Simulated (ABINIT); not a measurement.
## CsI (Pm-3m): G0W0 with ABINIT, start to end

Wanted: ground state, empty states, screening and self-energy for CsI (Pm-3m).

Program: ABINIT 10.8.3. Level of theory: PBE and many-body steps on it, plane waves. Results are calculated unless marked as measured.

Report form: the programs' logs are mostly left out.

### Step 1. The structure

It takes space group Pm-3m (No. 221, cubic). Conventional cell: a = 4.567 Å, b = 4.567 Å, c = 4.567 Å, α = 90.00°, β = 90.00°, γ = 90.00°. Nearest to Cs lie 8 I at 3.95 Å. Nearest to I lie 8 Cs at 3.95 Å. Farther neighbours and most contacts between anions are not listed.

As a file:

```cif
data_structure
_symmetry_space_group_name_H-M 'P 1'
_symmetry_Int_Tables_number 1
_cell_length_a 4.5667
_cell_length_b 4.5667
_cell_length_c 4.5667
_cell_angle_alpha 90.000
_cell_angle_beta 90.000
_cell_angle_gamma 90.000
_cell_volume 95.24
loop_
_atom_site_label
_atom_site_type_symbol
_atom_site_fract_x
_atom_site_fract_y
_atom_site_fract_z
_atom_site_occupancy
Cs1 Cs 0.00000 0.00000 0.00000 1
I2 I 0.50000 0.50000 0.50000 1
```

The cell and positions come from the Crystallography Open Database and are kept as given unless a step says otherwise. Spin-orbit coupling is left out unless a step names it.

### Step 2. Ground state

This step: ABINIT 10.8.3; DFT, PBE, plane waves, norm-conserving pseudopotentials.

The ground-state density comes first.

Contents of run.abi:

```
acell 3*1.0 Angstrom
rprim 
  4.566700000000 0.000000000000 0.000000000000
  0.000000000000 4.566700000000 0.000000000000
  0.000000000000 0.000000000000 4.566700000000
ntypat 2
znucl 55 53
natom 2
typat 1 2
xred 
  0.000000000000 0.000000000000 0.000000000000
  0.500000000000 0.500000000000 0.500000000000
pp_dirpath "pseudos"
pseudos "Cs.upf, I.upf"
ecut 31
ngkpt 4 4 4
nshiftk 1
shiftk 0 0 0
kptopt 1
chksymbreak 0
nband 13
occopt 1
tolvrs 1e-10
nstep 60
prtwf 0
optforces 0
optstress 0
indata_prefix "in"
outdata_prefix "out"
tmpdata_prefix "tmp"
```

Started as:

```
OMP_NUM_THREADS=1 mpirun -n 8 abinit run.abi > log
```

It took 5.7 s on 8 MPI ranks of AMD EPYC 9R45, shared host; peak memory 0.72 GiB.

This step gave:

```
total energy               : -991.2162 eV
gap                        : 3.883 eV
k of the valence top       : 0.5, 0.5, 0
k of the conduction bottom : 0, 0, 0
least direct gap           : 3.969 eV
```

The gap is indirect, with the least direct gap 0.09 eV higher.

### Step 3. Empty states on the mesh, 4×4×4 mesh, 128 bands

The sums over transitions need many empty states on a uniform mesh; this step solves for them.

Changes to run.abi since step 2:

```diff
@@ -20,9 +20,10 @@
 chksymbreak 0
-nband 13
-occopt 1
-tolvrs 1e-10
+iscf -2
+irdden 1
+istwfk *1
+nband 128
+nbdbuf 10
+tolwfr 1e-09
 nstep 60
-prtwf 0
-optforces 0
-optstress 0
+prtvol 0
 indata_prefix "in"
```

Elapsed: 39 s, on 8 MPI ranks; peak memory 0.7 GiB; 5.1 min of CPU time.

Numbers from this step:

```yaml
gap: 3.883 eV
k_of_the_valence_top: 0.5, 0.5, 0
k_of_the_conduction_bottom: 0, 0, 0
least_direct_gap: 3.969 eV
k_points_computed: 10
lowest_point_of_the_top_converged_band_above_the_valence_top: 56.3553 eV
```

On this mesh the gap is 3.883 eV.

### Step 4. Screening, 4×4×4 mesh, 118 bands, screening to 108.8 eV

The RPA dielectric matrix is built and inverted for each q.

This step: RPA screening on PBE, plane waves, norm-conserving pseudopotentials.

Changes to run.abi since step 3:

```diff
@@ -20,10 +20,11 @@
 chksymbreak 0
-iscf -2
-irdden 1
 istwfk *1
-nband 128
-nbdbuf 10
-tolwfr 1e-09
-nstep 60
-prtvol 0
+occopt 1
+irdwfk 1
+optdriver 3
+nband 118
+ecuteps 4
+inclvkb 2
+awtr 1
+symchi 1
 indata_prefix "in"
```

Elapsed: 11 s, on 8 MPI ranks; peak memory 1.8 GiB; 90 s of CPU time.

This step gave:

| Quantity | Value |
| --- | --- |
| ε∞ with local fields, on this mesh, along the program's q direction | 3.123 |
| the same without local fields | 3.802 |
| plasma frequency | 15.22 eV |
| plane waves in the screening matrix | 251 |

Local fields lower ε∞ by 18 %.

### Step 5. Self-energy, 4×4×4 mesh, 118 bands, screening to 108.8 eV

The self-energy is evaluated for the states that the input lists, and the levels follow from it, in one-shot runs by the linearised quasiparticle equation.

This step: G0W0 on PBE, plane waves, norm-conserving pseudopotentials.

Changes to run.abi since step 4:

```diff
@@ -23,8 +23,17 @@
 irdwfk 1
-optdriver 3
+optdriver 4
 nband 118
+gwcalctyp 0
+ecutsigx 31
+symsigma 1
+nkptgw 2
+kptgw 
+  0.5000000000 0.5000000000 0.0000000000
+  0.0000000000 0.0000000000 0.0000000000
+bdgw 
+  6 10
+  6 11
 ecuteps 4
-inclvkb 2
-awtr 1
-symchi 1
+irdscr 1
+ppmodel 1
 indata_prefix "in"
```

Wall time 7.5 s (8 MPI ranks); peak memory 1.8 GiB; 58 s of CPU time.

Numbers from this step:

```
G0W0 gap on the points computed              : 5.591 eV
starting gap on the mesh                     : 3.883 eV
k of the valence top                         : 0.5, 0.5, 0
k of the conduction bottom                   : 0, 0, 0
Z at the valence top                         : 0.802
Z at the conduction bottom                   : 0.845
least direct G0W0 gap on the computed points : 5.688 eV
```

The gap on the mesh goes from 3.88 eV to 5.59 eV, a correction of +1.71 eV.

Limits: finite bands, cutoff and mesh; no spin-orbit coupling. v1 is the top filled band, c1 the lowest empty one. The levels before and after the correction (eV, zero at the valence-band top of each column):

|  | conduction bottom | valence top |
| --- | --- | --- |
| Kohn-Sham | 3.88 | 0.00 |
| G0W0 | 5.59 | 0.00 |

```
                       level  energy (eV)
Kohn-Sham  (0.5 0.5 0) v3-v2       -0.856
Kohn-Sham     (0.5 0.5 0) v1        0.000
Kohn-Sham     (0.5 0.5 0) c1        4.255
Kohn-Sham     (0.5 0.5 0) c2        4.933
Kohn-Sham            Γ v3-v1       -0.086
Kohn-Sham               Γ c1        3.883
Kohn-Sham            Γ c2-c3        4.194
     G0W0  (0.5 0.5 0) v3-v2       -0.983
     G0W0     (0.5 0.5 0) v1        0.000
     G0W0     (0.5 0.5 0) c1        5.986
     G0W0     (0.5 0.5 0) c2        6.804
     G0W0            Γ v3-v1       -0.097
     G0W0               Γ c1        5.591
     G0W0            Γ c2-c3        5.947
```

### Step 6. Where the time went

Times are wall times on 8 MPI ranks of AMD EPYC 9R45, shared host, good to a factor of about two.

| step | time | share | memory (GiB) |
| --- | --- | --- | --- |
| ground state | 5.7 s | 9 % | 0.72 |
| empty states on the mesh | 39 s | 61 % | 0.7 |
| screening | 11 s | 18 % | 1.8 |
| self-energy | 7.5 s | 12 % | 1.8 |

### Step 7. Outcome

```yaml
pbe_gap: 3.88 eV, indirect
g0w0_gap_on_the_mesh: 5.59 eV
gw_settings: 4×4×4 mesh, 118 bands, screening to 108.8 eV, Godby-Needs plasmon pole
known_limits: not at the basis limit; no spin-orbit coupling
```

**Reading.** G0W0 moves the gap on the mesh from 3.88 eV to 5.59 eV (+1.71 eV), with Z of 0.80 and 0.84 at the edges. Local fields lower the RPA ε∞ on this mesh from 3.80 to 3.12. Only 2 of the mesh's irreducible points were corrected, so a valley elsewhere could overtake. The dearest step here is «empty states on the mesh». Bands and cutoff are finite, so the gap is not at the basis limit. The miss can reach some tenths of an eV and take either sign; the mesh is an error of its own. In the G0W0 run levels were corrected at 2 k points alone, so a gap called «on the mesh» is the least over those, and an edge elsewhere would be missed. The many-body steps are scalar-relativistic: spin-orbit coupling is not in them.

[Paths, hosts, dates, memory and timing lines, banners, echoed tables and standing remarks are left out of the program output.]

[Logs are printed without paths, hosts, clocks, repeated set-up lines and the standing remarks that a program may print on its own settings, such as how far it seeks lower states.]

[Runs of the session that timed out or met a known fault of the program may be left out.]

[Hosts, paths, dates, database ids (printed as entryN), source tags and the programs' standing remarks are cut or masked in the printed files.]

[G0W0 gaps are taken among the corrected bands and points alone; a level outside them can change the order at an edge.]

[Where the unnamed code stands beside ABINIT at settings called matched, ABINIT's density can come from a denser mesh and the files from another edition; pairs whose starting gaps differed by over 0.03 eV were left out, so agreement reads better than it is.]
